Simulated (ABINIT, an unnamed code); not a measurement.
# SrTaNO2 (Pmm2): one start, several treatments of the self-energy, part 2 of 2

Wanted: the gap of SrTaNO2 (Pmm2) under several approximations.

ABINIT 10.8.3; LDA and many-body steps on it, plane waves. Known limits of the many-body steps: not at the basis limit; no spin-orbit coupling; coarse k mesh.

So far. Step 5 (G0W0, Engel-Farid plasmon pole): Against G0W0 in ABINIT (2×2×2 mesh, 64 bands, screening to 114.3 eV, Godby-Needs plasmon pole), the gap moves by −0.022 eV. Step 6 (G0W0, von der Linden-Horsch plasmon pole): Against G0W0 in ABINIT (2×2×2 mesh, 64 bands, screening to 114.3 eV, Godby-Needs plasmon pole), the gap moves by −0.058 eV.

## (7) One-shot COHSEX

This step: one-shot COHSEX on LDA, plane waves, norm-conserving pseudopotentials.

The input, run.abi:

```
acell 3*1.0 Angstrom
rprim 
  4.055456000000 0.000000000000 0.000000000000
  0.000000000000 4.097852000000 0.000000000000
  0.000000000000 0.000000000000 4.075672000000
ntypat 4
znucl 38 73 7 8
natom 5
typat 1 2 3 4 4
xred 
  0.000000000000 0.000000000000 0.004458000000
  0.500000000000 0.500000000000 0.511321000000
  0.500000000000 0.000000000000 0.481143000000
  0.000000000000 0.500000000000 0.504843000000
  0.500000000000 0.500000000000 0.998236000000
pp_dirpath "pseudos"
pseudos "Sr.upf, Ta.upf, N.upf, O.upf"
ecut 36
ngkpt 2 2 2
nshiftk 1
shiftk 0 0 0
kptopt 1
chksymbreak 0
istwfk *1
occopt 1
irdwfk 1
optdriver 4
nband 64
gwcalctyp 7
ecutsigx 36
symsigma 1
nkptgw 2
kptgw 
  0.0000000000 0.0000000000 0.5000000000
  0.0000000000 0.0000000000 0.0000000000
bdgw 
  19 22
  19 22
ecuteps 4.2
irdscr 1
indata_prefix "in"
outdata_prefix "out"
tmpdata_prefix "tmp"
```

Run with:

```sh
OMP_NUM_THREADS=1 mpirun -n 4 abinit run.abi > log
```

Numbers of over 12 decimals in the logs are rounded to 6 here.

Log:

```text
.Version 10.8.3 of ABINIT. v10.8.2 released Aug 2026.

 Symmetries : space group Pm m 2 (# 25); Bravais oP (primitive ortho.)
[... echo of the input left out ...]
== DATASET  1 ==================================================================
-   mpi_nproc: 4, omp_nthreads: 1 (-1 if OMP is not activated)

--- !DatasetInfo
iteration_state: {dtset: 1, }
dimensions: {natom: 5, nkpt: 8, mband: 64, nsppol: 1, nspinor: 1, nspden: 1, mpw: 4732, }
cutoff_energies: {ecut:  36.0, pawecutdg:  -1.0, }
[...]
Band     E0 <VxcDFT>   SigX SigC(E0)      Z dSigC/dE  Sig(E)    E-E0       E
[...]
21   8.513 -14.565  -8.585  -6.048   1.000   0.000 -14.633  -0.068   8.445
       22   8.638 -14.463  -8.612  -5.978   1.000   0.000 -14.590  -0.127   8.511

== END DATASET(S) ==============================================================
================================================================================

 -outvars: echo values of variables after computation  --------
           etotal      0.0000000000E+00
            nband          64
             nkpt           8
          spgroup          25
 [... the other variables as echoed above ...]

 Calculation completed.
```

This step gave:

* quasiparticle gap on the points computed: 2.247 eV
* starting gap on the mesh: 0.7105 eV
* k of the valence top: 0, 0, 0.5
* k of the conduction bottom: 0, 0, 0
* least direct quasiparticle gap on the computed points: 2.287 eV

Against G0W0 in ABINIT (2×2×2 mesh, 64 bands, screening to 114.3 eV, Godby-Needs plasmon pole), the gap moves by +0.618 eV.

## (8) One-shot Hartree-Fock

This step: one-shot Hartree-Fock on LDA, plane waves, norm-conserving pseudopotentials.

run.abi: that of step 7 with these lines changed.

```diff
@@ -27,4 +27,4 @@
 optdriver 4
-nband 64
-gwcalctyp 7
+nband 24
+gwcalctyp 5
 ecutsigx 36
@@ -38,4 +38,4 @@
   19 22
-ecuteps 4.2
-irdscr 1
+ixc_sigma 40
+fftgw 31
 indata_prefix "in"
```

Log:

```text
.Version 10.8.3 of ABINIT. v10.8.2 released Aug 2026.

 Symmetries : space group Pm m 2 (# 25); Bravais oP (primitive ortho.)
[... echo of the input left out ...]
== DATASET  1 ==================================================================
-   mpi_nproc: 4, omp_nthreads: 1 (-1 if OMP is not activated)

--- !DatasetInfo
iteration_state: {dtset: 1, }
dimensions: {natom: 5, nkpt: 8, mband: 24, nsppol: 1, nspinor: 1, nspden: 1, mpw: 4732, }
cutoff_energies: {ecut:  36.0, pawecutdg:  -1.0, }
[...]
Band     E0 <VxcDFT>   SigX SigC(E0)      Z dSigC/dE  Sig(E)    E-E0       E
[...]
21   8.513 -14.565  -8.585   0.000   1.000   0.000  -8.585   5.980  14.492
       22   8.638 -14.463  -8.612   0.000   1.000   0.000  -8.612   5.851  14.489

== END DATASET(S) ==============================================================
================================================================================

 -outvars: echo values of variables after computation  --------
           etotal      0.0000000000E+00
            nband          24
             nkpt           8
          spgroup          25
 [... the other variables as echoed above ...]

 Calculation completed.
```

Numbers from this step:

| Property | Result |
| --- | --- |
| quasiparticle gap on the points computed | 9.825 eV |
| starting gap on the mesh | 0.7105 eV |
| k of the valence top | 0, 0, 0 |
| k of the conduction bottom | 0, 0, 0 |
| least direct quasiparticle gap on the computed points | 9.825 eV |

Against G0W0 in ABINIT (2×2×2 mesh, 64 bands, screening to 114.3 eV, Godby-Needs plasmon pole), the gap moves by +8.196 eV.

## (9) Side by side

```
                                     run   mesh  bands  screening cutoff (eV)  DFT gap (eV)  gap on the mesh (eV)  direct (eV)  ε∞ used
          G0W0, Godby-Needs plasmon pole  2×2×2     64                  114.3         0.710                 1.629        1.755    24.37
          G0W0, Engel-Farid plasmon pole  2×2×2     64                  114.3         0.710                 1.607        1.750    24.37
G0W0, von der Linden-Horsch plasmon pole  2×2×2     64                  114.3         0.710                 1.571        1.736    24.37
                         one-shot COHSEX  2×2×2     64                  114.3         0.710                 2.247        2.287    24.37
                   one-shot Hartree-Fock  2×2×2      -                      -         0.710                 9.825        9.825        -
```

## (10) Summary of results

| Property | Result |
| --- | --- |
| G0W0, Godby-Needs plasmon pole | 1.629 eV |
| G0W0, Engel-Farid plasmon pole | 1.607 eV |
| G0W0, von der Linden-Horsch plasmon pole | 1.571 eV |
| one-shot COHSEX | 2.247 eV |
| one-shot Hartree-Fock | 9.825 eV |
| known limits | not at the basis limit; no spin-orbit coupling; coarse k mesh |

In words: G0W0, Engel-Farid plasmon pole: −0.022 eV against G0W0, Godby-Needs plasmon pole. G0W0, von der Linden-Horsch plasmon pole: −0.058 eV against G0W0, Godby-Needs plasmon pole. One-shot COHSEX: +0.618 eV against G0W0, Godby-Needs plasmon pole. One-shot Hartree-Fock: +8.196 eV against G0W0, Godby-Needs plasmon pole. Bare exchange alone opens the gap to 9.83 eV; against G0W0, correlation takes back 8.20 eV. Static COHSEX lies above G0W0: it lacks the factor Z and overstates the Coulomb hole of the filled states. Bands and cutoff are finite, so the gap is not at the basis limit. The miss can reach some tenths of an eV and take either sign; the mesh is an error of its own. In the G0W0 runs levels were corrected at 2 k points alone, so a gap called «on the mesh» is the least over those, and an edge elsewhere would be missed. The 2×2×2 mesh is coarse for this cell, which bears on the long-range parts of exchange and screening. The many-body steps are scalar-relativistic: spin-orbit coupling is not in them.

[Paths, hosts, dates, memory and timing lines, banners, echoed tables and standing remarks are left out of the program output.]

[Logs are printed without paths, hosts, clocks, repeated set-up lines and the standing remarks that a program may print on its own settings, such as how far it seeks lower states.]

[Runs of the session that timed out or met a known fault of the program may be left out.]

[Hosts, paths, dates, database ids (printed as entryN), source tags and the programs' standing remarks are cut or masked in the printed files.]

[G0W0 gaps are taken among the corrected bands and points alone; a level outside them can change the order at an edge.]

[Where the unnamed code stands beside ABINIT at settings called matched, ABINIT's density can come from a denser mesh and the files from another edition; pairs whose starting gaps differed by over 0.03 eV were left out, so agreement reads better than it is.]
